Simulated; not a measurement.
# NiSe (Sederholmite, P6_3/mmc): phonons up a ladder of methods

Which level is worth its cost for the vibrations of NiSe (Sederholmite, P6_3/mmc)?

Program: an electronic-structure code. Level of theory: DFT PBEsol, scalar-relativistic, plane waves, PAW; PAW set soft_1, in the first sound run; inputs show where later runs differ. Results are calculated unless marked as measured.

Most raw output is cut from this account.

In doubt: masses and optical values from hybrid runs of this build are listed as unsure (step 8), which would bear on masses and optical spectra.

## Step 1: Starting point

The structure is hexagonal, space group P6_3/mmc (No. 194). The conventional cell has a = 3.661 Å, b = 3.661 Å, c = 5.356 Å, α = 90.00°, β = 90.00°, γ = 120.00°. Nearest to Ni lie 6 Se at 2.50 Å and 2 Ni at 2.68 Å. Se has 6 Ni at 2.50 Å nearest. Farther neighbours and most contacts between anions are not listed.

## Step 2: Bringing the structure to rest

The cell and atoms are relaxed, since residual forces and stress would shift the frequencies.

Input file input.yaml:

```yaml
crystal:
  lattice:
    - [3.6613, 0.0, 0.0]
    - [-1.83065, 3.1707788109, 0.0]
    - [0.0, 0.0, 5.3562]
  atoms:
    - { symbol: Ni, position: [0.0, 0.0, 0.0] }
    - { symbol: Ni, position: [0.0, 0.0, 0.5] }
    - { symbol: Se, position: [0.3333333333, 0.6666666667, 0.25] }
    - { symbol: Se, position: [0.6666666667, 0.3333333333, 0.75] }
kpoints:
  mp_grid: { grid: [15, 15, 8] }
hamiltonian:
  xc: pbesol
  pseudopotentials: { kind: paw, paw: { folder: soft_1 }, xc_functional: pbe }
scf:
  occupations: { method: gaussian, width: 0.1 }
output:
  forces: true
  stress: true
  eigenvalues: true
relax:
  adjacent_minimum: "off"
  f_tol: 0.005
  max_steps: 80
  cell: { stress_tol: 0.05 }
```

Command:

```sh
$ dft run input.yaml --threads 16 --pin off --max-ram 61440MiB --backend cuda --events-out ev --progress --plain --runs-dir out --max-vram 78GiB
```

Wall time 4.7 s (1 × NVIDIA GB200 with 16 threads of Arm Neoverse V2, shared host); peak memory 1 GiB; 18 s of CPU time.

This run has no spin polarisation, although Ni can carry a moment.

Step by step:

```tsv
step	energy less that of the first step (eV)	largest force component (eV/Å)	pressure (GPa)	volume (Å³)
1	0.0000	0.0000	-6.41	62.18
2	-0.0878	0.0000	-1.53	59.56
3	-0.0960	0.0000	0.41	58.67
4	-0.0964	0.0000	-0.02	58.85
5*	-0.0951	0.0000	0.00	58.85
```

Relaxation steps marked * repeat the geometry before them on a plane-wave basis chosen anew for their cell, so energy and pressure can jump there.

Forces are held to the 24 operations that the run works with; a distortion that breaks them can't arise in this run.

```tsv
conventional cell, symmetrised	before	after	change
a (Å)	3.661	3.651	-0.3 %
b (Å)	3.661	3.651	-0.3 %
c (Å)	5.356	5.098	-4.8 %
volume (Å³/atom)	15.55	14.71	-5.3 %
```

Final coordinates:

```xyz
4
Lattice="3.6510 0.0000 0.0000 -1.8255 3.1618 0.0000 0.0000 0.0000 5.0984" Properties=species:S:1:pos:R:3 pbc="T T T"
Ni    0.0000    0.0000    0.0000
Ni    0.0000    0.0000    2.5492
Se    0.0000    2.1079    1.2746
Se    1.8255    1.0539    3.8238
```

This step gave:

* pressure: -1.70e-5 GPa
* volume per atom: 14.71 Å³
* gap on the k-mesh: 0 eV

In this step the volume went from 15.55 to 14.71 Å³/atom.

## Step 3: Relaxing to small forces for the phonons

Phonons need a cell at rest on their own settings, so the relaxation is repeated with tight tolerances on forces and stress on the k mesh and occupations of the first response run.

input.yaml, the sections that differ from step 2:

```yaml
crystal:
  lattice:
    - [3.6509627625, 0.0, 0.0]
    - [-1.8254813812, 3.1618265006, 0.0]
    - [0.0, 0.0, 5.0984295624]
  atoms:
    - { symbol: Ni, position: [0.0, 0.0, 0.0] }
    - { symbol: Ni, position: [0.0, 0.0, 0.5] }
    - { symbol: Se, position: [0.3333333333, 0.6666666667, 0.25] }
    - { symbol: Se, position: [0.6666666667, 0.3333333333, 0.75] }
scf:
  occupations: { method: methfessel_paxton, width: 0.2 }
relax:
  adjacent_minimum: "off"
  f_tol: 0.001
  max_steps: 60
  cell: { stress_tol: 0.01 }
# kpoints, hamiltonian, output: as in step 2
```

It took 2.8 s on 1 × NVIDIA GB200 with 16 threads; peak memory 1.1 GiB; 9.8 s of CPU time.

Little changed from the start: no atom moved by 0.005 Å and no cell edge by 0.1 %.

This step gave:

| Property | Result |
| --- | --- |
| pressure | -0.006348 GPa |

The forces vanish by symmetry and the pressure is -0.006 GPa, within the tolerances set. The cell now holds 14.71 Å³/atom.

## Step 4: Phonons at this level, k-mesh 15×15×8, task phonons by linear response

Phonons at the base level, against which the other rungs are read.

input.yaml, the sections that differ from step 3:

```yaml
crystal:
  lattice:
    - [3.6508147502, 0.0, 0.0]
    - [-1.8254073751, 3.1616983182, 0.0]
    - [0.0, 0.0, 5.0981516212]
  atoms:
    - { symbol: Ni, position: [0.0, 0.0, 0.0] }
    - { symbol: Ni, position: [0.0, 0.0, 0.5] }
    - { symbol: Se, position: [0.3333333333, 0.6666666667, 0.25] }
    - { symbol: Se, position: [0.6666666667, 0.3333333333, 0.75] }
output:
  eigenvalues: true
phonons:
  method: dfpt
# kpoints, hamiltonian, scf: as in step 3
# relax: removed
```

Run time: 6.5 s. Hardware: 1 × NVIDIA GB200 with 16 threads; peak memory 2.8 GiB; 37 s of CPU time.

This step gave:

* sum-rule residual before enforcement: 4.40e-5 eV/Å²
* point group: 6/mmm
* highest optical mode at the zone centre (no LO-TO term): 232.7 cm⁻¹
* lowest optical zone-centre mode: 97.25 cm⁻¹

Patterns of degenerate modes are one choice out of their space. The modes at Γ (shares of kinetic energy by element, %):

```tsv
mode	frequency (cm⁻¹)	symmetry	Ni %	Se %
1	0.0	acoustic	43	57
2	0.0	acoustic	43	57
3	0.0	acoustic	43	57
4	97.2	E2u	100	0
5	97.2	E2u	100	0
6	152.5	E2g	0	100
7	152.5	E2g	0	100
8	153.8	A2u	57	43
9	175.9	E1u	57	43
10	175.9	E1u	57	43
11	186.8	B1g	0	100
12	232.7	B2u	100	0
```

Displacements in mode 4 (97.2 cm⁻¹), the largest set to 1:
```
Ni1  0.20  1.00  0.00
Ni2 -0.20 -1.00  0.00
Se3  0.00  0.00  0.00
Se4  0.00  0.00  0.00
```

Displacements in mode 11 (186.8 cm⁻¹), the largest set to 1:
```
Ni1  0.00  0.00  0.00
Ni2  0.00  0.00  0.00
Se3  0.00  0.00  1.00
Se4  0.00  0.00 -1.00
```

Acoustic zeros apart, the lowest mode solved is real, 97.2 cm⁻¹.

## Step 5: Relaxation at the next level, k-mesh 15×15×8, level LDA, PAW; PAW set soft 1

LDA is the simplest rung. It overbinds, so a smaller cell is to be expected. The cell is relaxed at this level first, starting from the base cell; the level goes from PBEsol, PAW; PAW set soft_1 to LDA, PAW; PAW set soft_1.

This step: DFT LDA, scalar-relativistic, plane waves, PAW; PAW set soft_1.

Edit input.yaml of step 4 so:

```diff
@@ -13,3 +13,3 @@
 hamiltonian:
-  xc: pbesol
+  xc: lda
   pseudopotentials: { kind: paw, paw: { folder: soft_1 }, xc_functional: pbe }
@@ -18,4 +18,9 @@
 output:
+  forces: true
+  stress: true
   eigenvalues: true
-phonons:
-  method: dfpt
+relax:
+  adjacent_minimum: "off"
+  f_tol: 0.001
+  max_steps: 60
+  cell: { stress_tol: 0.01 }
```

It took 4.8 s on 1 × NVIDIA GB200 with 16 threads; peak memory 1 GiB; 18 s of CPU time.

The steps of the relaxation:

```tsv
step	energy less that of the first step (eV)	largest force component (eV/Å)	pressure (GPa)	volume (Å³)
1	0.0000	0.0000	-4.00	58.85
2	-0.0204	0.0000	-1.03	57.59
3	-0.0221	0.0000	0.06	57.16
4	-0.0221	0.0000	0.00	57.19
5*	-0.0215	0.0000	0.00	57.19
```

Relaxation steps marked * repeat the geometry before them on a plane-wave basis chosen anew for their cell, so energy and pressure can jump there.

Forces are held to the 24 operations that the run works with; a distortion that breaks them can't arise in this run.

```tsv
conventional cell, symmetrised	before	after	change
a (Å)	3.651	3.622	-0.8 %
b (Å)	3.651	3.622	-0.8 %
c (Å)	5.098	5.034	-1.2 %
volume (Å³/atom)	14.71	14.30	-2.8 %
```

The relaxed structure:

```xyz
4
Lattice="3.6216 0.0000 0.0000 -1.8108 3.1364 0.0000 0.0000 0.0000 5.0345" Properties=species:S:1:pos:R:3 pbc="T T T"
Ni    0.0000    0.0000    0.0000
Ni    0.0000    0.0000    2.5172
Se    0.0000    2.0909    1.2586
Se    1.8108    1.0455    3.7759
```

This step gave:

```yaml
pressure: 0.001915 GPa
volume_per_atom: 14.30 Å³
```

The volume is 14.30 Å³/atom, -2.8 % against the base level.

## Step 6: Phonons at this level, k-mesh 15×15×8, task phonons by linear response (run 2)

Phonons at this level's own cell.

input.yaml, the sections that differ from step 5:

```yaml
crystal:
  lattice:
    - [3.6215902463, 0.0, 0.0]
    - [-1.8107951231, 3.1363891554, 0.0]
    - [0.0, 0.0, 5.0344898668]
  atoms:
    - { symbol: Ni, position: [0.0, 0.0, 0.0] }
    - { symbol: Ni, position: [0.0, 0.0, 0.5] }
    - { symbol: Se, position: [0.3333333333, 0.6666666667, 0.25] }
    - { symbol: Se, position: [0.6666666667, 0.3333333333, 0.75] }
output:
  eigenvalues: true
phonons:
  method: dfpt
# kpoints, hamiltonian, scf: as in step 5
# relax: removed
```

Elapsed: 6.9 s, on 1 × NVIDIA GB200 with 16 threads; peak memory 2.7 GiB; 41 s of CPU time.

Patterns of degenerate modes are one choice out of their space. Modes at Γ, with each element's share of the kinetic energy:

```tsv
mode	frequency (cm⁻¹)	symmetry	Ni %	Se %
1	0.0	acoustic	43	57
2	0.0	acoustic	43	57
3	0.0	acoustic	43	57
4	98.0	E2u	100	0
5	98.0	E2u	100	0
6	156.5	E2g	0	100
7	156.5	E2g	0	100
8	156.9	A2u	57	43
9	181.0	E1u	57	43
10	181.0	E1u	57	43
11	194.6	B1g	0	100
12	241.1	B2u	100	0
```

The highest optical mode at the zone centre (no LO-TO term) is 241.1 cm⁻¹, +8.3 cm⁻¹ against the base run, at a volume -2.8 % from the base. Acoustic zeros apart, the lowest mode solved is real, 98.0 cm⁻¹.

## Step 7: Relaxation at the next level, k-mesh 8×8×6, level HSE06, PAW; PAW set soft 1

A screened hybrid mixes in a quarter of short-range exact exchange, which tends to open gaps and stiffen bonds; exact exchange is dear, so it runs on a coarser k mesh. The cell is relaxed at this level first, starting from the base cell; the level goes from PBEsol, PAW; PAW set soft_1 to HSE06, PAW; PAW set soft_1, with a 8×8×6 k mesh.

This step: DFT HSE06, scalar-relativistic, plane waves, PAW; PAW set soft_1.

Input file input.yaml:

```yaml
crystal:
  lattice:
    - [3.6508147502, 0.0, 0.0]
    - [-1.8254073751, 3.1616983182, 0.0]
    - [0.0, 0.0, 5.0981516212]
  atoms:
    - { symbol: Ni, position: [0.0, 0.0, 0.0] }
    - { symbol: Ni, position: [0.0, 0.0, 0.5] }
    - { symbol: Se, position: [0.3333333333, 0.6666666667, 0.25] }
    - { symbol: Se, position: [0.6666666667, 0.3333333333, 0.75] }
kpoints:
  mp_grid: { grid: [8, 8, 6] }
hamiltonian:
  xc: hse06
  pseudopotentials: { kind: paw, paw: { folder: soft_1 } }
scf:
  occupations: { method: methfessel_paxton, width: 0.2 }
output:
  forces: true
  stress: true
  eigenvalues: true
relax:
  adjacent_minimum: "off"
  f_tol: 0.001
  max_steps: 60
  cell: { stress_tol: 0.01 }
```

Elapsed: 2.8 min, on 1 × NVIDIA GB200 with 16 threads; peak memory 4.8 GiB.

Relaxation path:

```tsv
step	energy less that of the first step (eV)	largest force component (eV/Å)	pressure (GPa)	volume (Å³)
1	0.0000	0.0000	2.13	58.85
2	-0.0170	0.0000	0.83	59.48
3	-0.0223	0.0000	0.07	59.89
4	-0.0223	0.0000	0.00	59.93
5	-0.0223	0.0000	0.00	59.94
6	-0.0233	0.0000	-0.02	59.94
7	-0.0233	0.0000	0.00	59.93
8	-0.0233	0.0000	0.00	59.93
```

The log counts 2 steps on a newly chosen plane-wave basis, not all of them marked here; energy and pressure can jump at such steps.

Forces are held to the 24 operations that the run works with; a distortion that breaks them can't arise in this run.

```tsv
conventional cell, symmetrised	before	after	change
a (Å)	3.651	3.628	-0.6 %
b (Å)	3.651	3.628	-0.6 %
c (Å)	5.098	5.258	+3.1 %
volume (Å³/atom)	14.71	14.98	+1.8 %
```

Final coordinates:

```cif
data_structure
_symmetry_space_group_name_H-M 'P 1'
_symmetry_Int_Tables_number 1
_cell_length_a 3.6277
_cell_length_b 3.6277
_cell_length_c 5.2580
_cell_angle_alpha 90.000
_cell_angle_beta 90.000
_cell_angle_gamma 120.000
_cell_volume 59.93
loop_
_atom_site_label
_atom_site_type_symbol
_atom_site_fract_x
_atom_site_fract_y
_atom_site_fract_z
_atom_site_occupancy
Ni1 Ni 0.00000 0.00000 0.00000 1
Ni2 Ni 0.00000 0.00000 0.50000 1
Se3 Se 0.33333 0.66667 0.25000 1
Se4 Se 0.66667 0.33333 0.75000 1
```

This step gave:

```
pressure        : -7.87e-4 GPa
volume per atom : 14.98 Å³
```

The volume is 14.98 Å³/atom, +1.8 % against the base level.

## Step 8: Phonons at this level, k-mesh 8×8×6, task phonons by finite displacements

Phonons at this level's own cell. They come from finite displacements.

input.yaml, the sections that differ from step 7:

```yaml
crystal:
  lattice:
    - [3.6277297669, 0.0, 0.0]
    - [-1.8138648835, 3.1417061362, 0.0]
    - [0.0, 0.0, 5.257983161]
  atoms:
    - { symbol: Ni, position: [0.0, 0.0, 0.0] }
    - { symbol: Ni, position: [0.0, 0.0, 0.5] }
    - { symbol: Se, position: [0.3333333333, 0.6666666667, 0.25] }
    - { symbol: Se, position: [0.6666666667, 0.3333333333, 0.75] }
output:
  eigenvalues: true
phonons:
  method: fd
  supercell: [1, 1, 1]
# kpoints, hamiltonian, scf: as in step 7
# relax: removed
```

Run time: 35 s. Hardware: 1 × NVIDIA GB200 with 16 threads; peak memory 5.4 GiB.

Patterns of degenerate modes are one choice out of their space. The modes at Γ (shares of kinetic energy by element, %):

```tsv
mode	frequency (cm⁻¹)	symmetry	Ni %	Se %
1	0.0	acoustic	43	57
2	0.0	acoustic	43	57
3	0.0	acoustic	43	57
4	112.1	not assigned	0	100
5	112.1	not assigned	0	100
6	112.1	not assigned	100	0
7	112.1	not assigned	100	0
8	180.3	B1g	0	100
9	183.8	E1u	57	43
10	183.8	E1u	57	43
11	188.6	A2u	57	43
12	233.8	B2u	100	0
```

Displacements in mode 5 (112.1 cm⁻¹), the largest set to 1:
```
Ni1  0.00  0.00  0.00
Ni2  0.00  0.00  0.00
Se3 -0.17  1.00  0.00
Se4  0.17 -1.00  0.00
```

Displacements in mode 10 (183.8 cm⁻¹), the largest set to 1:
```
Ni1  0.09  1.00  0.00
Ni2  0.09  1.00  0.00
Se3 -0.07 -0.74  0.00
Se4 -0.07 -0.74  0.00
```

The highest optical mode at the zone centre (no LO-TO term) is 233.8 cm⁻¹, +1.1 cm⁻¹ against the base run, at a volume +1.8 % from the base. Acoustic zeros apart, the lowest mode solved is real, 112 cm⁻¹.

## Step 9: The series together

Times are for 1 × NVIDIA GB200 with 16 threads of Arm Neoverse V2, shared host. The runs compared:

```tsv
no.	level	highest optical mode at the zone centre (no LO-TO term) (cm⁻¹)	volume per atom (Å³)	lowest optical zone-centre mode (cm⁻¹)	time	memory (GiB)
1	PBEsol, PAW; PAW set soft_1	232.7	14.71	97.25	6.5 s	2.8
2	LDA, PAW; PAW set soft_1	241.1	14.30	97.98	6.9 s	2.7
3	HSE06, PAW; PAW set soft_1	233.8	14.98	112.1	35 s	5.4
```

## Step 10: The ladder

All rungs together, with their cost.

Cost is the CPU time of the rung's last relaxation and its phonon run, which differ in method or in what they compute, so the costs are not like for like, without the time of the graphics card. Ladder, by row:

```tsv
level	volume (Å³/atom)	gap on mesh (eV)	highest optical mode at Γ (cm⁻¹)	lowest solved mode, acoustic zeros apart (cm⁻¹)	highest frequency (cm⁻¹)	zero-point energy (eV/cell)	mean ε∞	core-minutes
PBEsol, PAW; PAW set soft_1	14.71	0	232.7	97.2	–	–	–	0.8
LDA, PAW; PAW set soft_1	14.3	0	241.1	98	–	–	–	1
HSE06, PAW; PAW set soft_1	14.98	0	233.8	112.1	–	–	–	20.6
```

## Step 11: What came out

| Item | Value |
| --- | --- |
| highest optical mode at the zone centre (no LO-TO term), PBEsol, PAW; PAW set soft_1 | 233 cm⁻¹ |
| highest optical mode at the zone centre (no LO-TO term), LDA, PAW; PAW set soft_1 | 241 cm⁻¹ |
| highest optical mode at the zone centre (no LO-TO term), HSE06, PAW; PAW set soft_1 | 234 cm⁻¹ |

Across the rungs the highest optical mode at the zone centre (no LO-TO term) spans 233 cm⁻¹ (PBEsol, PAW; PAW set soft_1) to 241 cm⁻¹ (LDA, PAW; PAW set soft_1), a spread of 3.6 % of the base value, while the cell spans 14.30 (LDA, PAW; PAW set soft_1) to 14.98 Å³/atom (HSE06, PAW; PAW set soft_1). The lowest optical mode at Γ spans 97 cm⁻¹ (PBEsol, PAW; PAW set soft_1) to 112 cm⁻¹ (HSE06, PAW; PAW set soft_1). Each level has its own relaxed cell, and hybrids run on coarser k meshes. With no gap, or one that is small against the smearing, the frequencies hang on the k mesh and the smearing, most of all near Kohn anomalies. The phonon runs are without spin polarisation, although Ni often carries a moment. The PAW files were made for PBE and serve the other functionals too. A phonon run warned that its eigensolver left some bands unconverged in a pass. These are harmonic frequencies at zero temperature: anharmonic shifts, linewidths and thermal expansion are left out.

[Logs are printed without paths, hosts, clocks, repeated set-up lines and the standing remarks that a program may print on its own settings, such as how far it seeks lower states.]

[Hosts, paths, dates, database ids (printed as entryN), source tags and the programs' standing remarks are cut or masked in the printed files.]
